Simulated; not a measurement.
Computed results, one entry a study.

Effective band structure of Ba3MgNb2O9. Symmetry: P-3m1, No. 164, trigonal system. The conventional cell has a = 5.775 Å, b = 5.775 Å, c = 7.088 Å, α = 90.00°, β = 90.00°, γ = 120.00°. Ba has 12 O at 2.87 to 2.89 Å nearest. Ba has 12 O at 2.88 to 2.92 Å nearest. Nb has 6 O at 1.93 to 2.10 Å nearest. Nearest to Mg lie 6 O at 2.11 Å. O has 1 Nb at 1.93 Å and 1 Mg at 2.11 Å and 4 Ba at 2.87 to 2.92 Å nearest. Nearest to O lie 2 Nb at 2.10 Å and 4 Ba at 2.88 to 2.89 Å. Farther neighbours and most contacts between anions are not listed. The calculation used DFT, LDA, plane-wave PAW, default files, scalar-relativistic, with cutoff 420 eV, 6×6×4 k-mesh, Fermi-Dirac occupations, smearing width 0.02 eV, collinear spin, photon energies (21.2, 150, 1253.6, 1486.7, 5950) eV, gaussian fwhm 0.6 eV, lorentzian fwhm at zero 0.2 eV, sample temperature 77 K, light unpolarised, analyser angle 54.7 deg from the beam (unpolarised) or the polarisation (linear), emission gaussian fwhm 0.8 eV, DOS k mesh 6×6×6, DOS method tetrahedron, spectral half width 0.05 eV, supercell matrix ([1, 0, -1], [0, 1, 1], [1, -1, 1]), paw, starting moments on Nb, summing to 0 μB. The least gap of the main run, on its meshes and path is 2.78 eV and the valence top among the solved points is 0.00 eV, weight 0.99 at (0.50, 0.50, 0.50) of the small cell's zone. The conduction bottom among the solved points is 2.78 eV, weight 0.65 at (0.00, 0.00, 0.00) of the small cell's zone, the weight of the stored levels near the edges (6 eV each way at most) held by levels of under half a state is 23 %, in 15.2 levels a point and the strongest listed peak within 13 eV of the zero, at 1486.7 eV is 9.9 eV binding, mostly Ba 5p. The strongest listed peak within 13 eV of the zero, at 21.2 eV is 0.8 eV binding, mostly O 2p and the Nb 4d centre of the filled part is -5.76 eV (3.3 states an atom). It took 1 run, 1.8 min in all on 4 threads of Intel Xeon Platinum 8488C (Sapphire Rapids), shared host (the runs of this entry). In Ba3MgNb2O9, 37 % of the unfolded weight of the stored levels near the edges (6 eV each way at most) lies in levels of weight 0.8 or more, which follow one band of the small cell, and 23 % in levels under 0.5 (counting the strongest levels, 40 or so a point); close or degenerate levels can share a band's weight without a visible splitting, and the cell has a gap of 2.78 eV. At 1486.7 eV the valence spectrum has its highest listed peak within 13 eV at 9.9 eV (Ba 5p). The program's warnings: seeded moment not kept. Spin–orbit coupling is left out, which matters for the heavy atoms here. Semilocal Kohn–Sham gaps are too small.

[Hosts, paths, dates, database ids (printed as entryN), source tags and the programs' standing remarks are cut or masked in the printed files.]

[Maps of the electrostatic potential energy from the program leave out the sawtooth potential of an applied field or a dipole correction, so their vacuum need not be flat; work functions include it.]
